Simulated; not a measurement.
# Rutile SnO₂ film on a transparent substrate: optical constants, absorbed share and interference at 2.35 eV

Doped tin dioxide in the rutile structure serves as a transparent electrode, and the designer of a layer stack wants to know how much light such a film reflects and how much it keeps. We treat a smooth film with its tetragonal axis along the normal, so that a field in the xy plane meets a single dielectric function. The photon lies above the direct edge of the computed crystal only. Real SnO₂ is transparent to visible light, and the last section says what this does to the answer.

## From the wave equation to the index

In a non-magnetic medium with $\varepsilon=\varepsilon_1+i\varepsilon_2$, a field $E(z)e^{-i\omega t}$ obeys

$$\frac{d^2E}{dz^2}+\frac{\omega^2}{c^2}\,\varepsilon E=0 .$$

The trial solution $E=E_0e^{iN\omega z/c}$ requires $N^2=\varepsilon$. With $N=n+i\kappa$, this means $n^2-\kappa^2=\varepsilon_1$ and $2n\kappa=\varepsilon_2$. Since $n^2+\kappa^2=|\varepsilon|$,

$$n=\sqrt{\frac{|\varepsilon|+\varepsilon_1}{2}},\qquad \kappa=\frac{\varepsilon_2}{2n}.$$

The intensity goes as $|E|^2\propto e^{-2\kappa\omega z/c}=e^{-\alpha z}$, and $\omega/c=2\pi/\lambda$ gives $\alpha=4\pi\kappa/\lambda$.

## One face

Faraday's law gives $H\propto NE$ for a forward wave and $-NE$ for a backward one. Continuity of $E$ and $H$ at a face demands $1+r=t$ and $N_1(1-r)=N_2t$, hence

$$r=\frac{N_1-N_2}{N_1+N_2},\qquad R=|r|^2 .$$

## Two faces, intensities added

Let $\tau=e^{-\alpha d}$. A share $1-R_1$ enters. The first pass absorbs the fraction $1-\tau$ of it, and the return pass absorbs $R_2\tau(1-\tau)$. After each round trip the intensity is reduced by the factor $R_1R_2\tau^2$, so

$$A=(1-R_1)(1-\tau)(1+R_2\tau)\sum_{m=0}^{\infty}(R_1R_2\tau^2)^m=\frac{(1-R_1)(1-\tau)(1+R_2\tau)}{1-R_1R_2\tau^2}.$$

Two approximations enter here: phases are dropped, and the flux at the back face is split into $R_2$ and $1-R_2$, which is strict only without absorption. Light returning from the far side of the substrate is ignored throughout.

## Two faces, amplitudes added

Let $r_1$ and $r_2$ be the amplitudes at the front and back faces, and $p=e^{4\pi iNd/\lambda}$ the factor of one round trip. From inside, the front face reflects with $-r_1$, and the product of its two transmission amplitudes is $1-r_1^2$. Then

$$r=r_1+(1-r_1^2)\,r_2p\sum_{m=0}^{\infty}(-r_1r_2p)^m=\frac{r_1+r_2p}{1+r_1r_2p},$$

which is Airy's formula. The same sum for the transmitted wave gives

$$T=\frac{n_s|t_1t_2|^2|p|}{|1+r_1r_2p|^2},\qquad A=1-|r|^2-T .$$

## The coating

For a lossless layer of index $n_c$ and thickness $\lambda/4n_c$ on a thick medium $N$, the round-trip factor is $-1$. Airy's formula then reduces to

$$r=\frac{N-n_c^2}{N+n_c^2}.$$

For small $\kappa$ this vanishes at $n_c=\sqrt n$. What remains is $|r|^2=\kappa^2/(4n^2+\kappa^2)$.

## The numbers for SnO₂

| quantity | symbol | value | unit | origin |
| --- | --- | --- | --- | --- |
| origin of the cell | $\text{cell}$ | measured (diffraction) | – | structure |
| k-point mesh of the sum over transitions (the ground-state density came from a 5×5×7 mesh) | $\mathbf{k}$ | 6×6×8 | – | setting of the run |
| Gaussian broadening of the spectrum | $\sigma$ | 0.15 | eV | setting of the run |
| least direct gap | $E_g^{dir}$ | 1.282 | eV | computed [1] |
| photon energy | $E$ | 2.35 | eV | chosen condition |
| ε₁ at that energy | $\varepsilon_1$ | 5.194 | – | computed [1] |
| ε₂ at that energy | $\varepsilon_2$ | 0.8411 | – | computed [1] |
| film thickness | $d$ | 70 | nm | chosen condition |
| refractive index of the substrate | $n_s$ | 1.76 | – | chosen condition |

[1] Computed: unnamed code, DFT, PBE, plane-wave PAW, default files, scalar-relativistic, independent-particle optical response without local fields.

Constants: $hc$ = 1239.8 eV nm.

The wavelength and the modulus of $\varepsilon$ are

$$\lambda=\frac{hc}{E}=\frac{1239.8\ \text{eV nm}}{2.35\ \text{eV}}=527.6\ \text{nm},\qquad |\varepsilon|=\sqrt{5.194^2+0.8411^2}=5.262 .$$

The optical constants follow:

$$n=\sqrt{\frac{5.262+5.194}{2}}=2.286,\qquad \kappa=\frac{0.8411}{2\times2.286}=0.1840 .$$

With $10^7$ nm to the centimetre,

$$\alpha=\frac{4\pi\times0.1840}{527.6\ \text{nm}}\times10^7\ \frac{\text{nm}}{\text{cm}}=43800\ \text{cm}^{-1}.$$

The absorption depth $1/\alpha$ is about 230 nm, roughly three times the film thickness. One pass transmits

$$\tau=\exp(-43800\ \text{cm}^{-1}\times70\times10^{-7}\ \text{cm})=0.736 .$$

The two faces reflect

$$R_1=\frac{(2.286-1)^2+0.1840^2}{(2.286+1)^2+0.1840^2}=\frac{1.688}{10.83}=0.156,$$

$$R_2=\frac{(2.286-1.76)^2+0.1840^2}{(2.286+1.76)^2+0.1840^2}=\frac{0.3105}{16.40}=0.0189 .$$

A single pass absorbs

$$A_1=(1-0.156)(1-0.736)=0.223,$$

and all passes together absorb

$$A=\frac{(1-0.156)(1-0.736)(1+0.0189\times0.736)}{1-0.156\times0.0189\times0.736^2}=\frac{0.2259}{0.9984}=0.226 .$$

The coating needs

$$n_c=\sqrt{2.286}=1.51,\qquad d_c=\frac{527.6\ \text{nm}}{4\times1.51}=87.4\ \text{nm}.$$

The finite $\kappa$ leaves a front reflection of only about 0.002. Light returned by the back face is not cancelled by this design.

For the coherent sum, the optical thickness in half wavelengths is

$$\frac{2nd}{\lambda}=\frac{2\times2.286\times70}{527.6}=0.607,$$

not far from the value 0.5 of a quarter-wave film. The amplitudes below are obtained by putting $N$, $d$ and $\lambda$ into the expressions for $r_1$, $r_2$ and $p$, and these into Airy's formula. In the last row the two columns hold $R$ and $T$, not a real and an imaginary part.

amplitudes for the coherent sum: r = (r₁ + r₂p)/(1 + r₁r₂p), with R = ∣r∣², T = n_s∣t₁t₂∣²∣p∣/∣1 + r₁r₂p∣², t₁ = 1 + r₁, t₂ = 1 + r₂ (from n, κ, d and λ above):

| quantity | real part | imaginary part |
| --- | --- | --- |
| r₁ = (1 − N)/(1 + N) | −0.393 | −0.0340 |
| r₂ = (N − n_s)/(N + n_s) | 0.132 | 0.0395 |
| p = exp(4πiNd/λ) | −0.577 | −0.457 |
| R and T of the film | 0.209 | 0.589 |

The absorbed share is therefore $1-0.209-0.589=0.202$.

## What interference changes

| quantity | estimate | reference | unit | estimate less reference |
| --- | --- | --- | --- | --- |
| absorbed share, all passes | 0.226 | 0.202 (a) | – | +0.0240 (+11.9 %) |
| absorbed share, single pass | 0.223 | 0.202 (a) | – | +0.0210 (+10.4 %) |
| front-face reflectivity, against the reflectance of the whole film | 0.156 | 0.209 (a) | – | −0.0530 (−25 %) |

(a) Exact coherent solution for the same film (Airy's formula with the complex index).

The reference is exact for a film with flat, parallel faces and uses the same optical constants, so the difference measures the ray picture alone. Adding intensities overstates the absorbed share by 0.024, or 11.9 %.

The cause can be read from the amplitudes. The real part of $r_1$ is negative and that of $r_2$ positive, because the film has a higher index than both neighbours. Near a quarter-wave thickness $p$ has a negative real part, and the two reflected waves reinforce each other. In the ray picture the back face would raise the reflectance above $R_1$ by less than 0.01; the coherent film reflects 0.209. By energy balance, the extra reflection comes at the expense of the other two shares: roughly half of it is taken from the absorbed share and the rest from the transmitted one.

The single-pass value lies slightly closer to the reference only because it omits the return pass. Ray optics would be justified if the thickness varied by more than a quarter wavelength in the film, about 58 nm. That is nearly the whole film, so a smooth layer needs the coherent sum.

## Which input limits the accuracy

The limiting input is $\varepsilon_2$, through the band gap. From $\alpha=2\pi\varepsilon_2/(n\lambda)$ and $A_1=(1-R_1)(1-e^{-\alpha d})$, with $n$ and $R_1$ held fixed,

$$\frac{d\ln A_1}{d\ln\varepsilon_2}=\frac{\alpha d\,\tau}{1-\tau}\approx0.85 ,$$

so the absorbed share is nearly proportional to $\varepsilon_2$.

The doubt in $\varepsilon_2$ is as large as $\varepsilon_2$ itself. The photon lies 1.068 eV above the computed direct gap, while PBE gaps of oxides of this kind are too low by roughly one to more than two eV. In SnO₂ the error is large enough to put the real edge above the photon. A pure crystalline film then absorbs almost nothing at 528 nm, and the computed 20 % describes the model crystal, not the material.

The index and the coating are less sensitive. Too small a gap also makes $\varepsilon_1$ too large. Since $n_c\approx\varepsilon_1^{1/4}$, lowering $\varepsilon_1$ by a fifth, a rough guess at its error, lowers $n_c$ by about 5 % and thickens the coating by as much. The film's optical thickness then moves closer to a quarter wavelength. For the real film, interference therefore still raises the reflectance, but at the expense of transmission alone.

The run (SCF and optical response, PBE, SnO2, 6 atoms, k-mesh 5×5×7, cutoff 420 eV, dense mesh 6×6×8) took 19 s on 4 threads of Intel Xeon 6975P-C (Granite Rapids), shared host.

[Starting structures of one or more of these runs were taken from the Crystallography Open Database.]
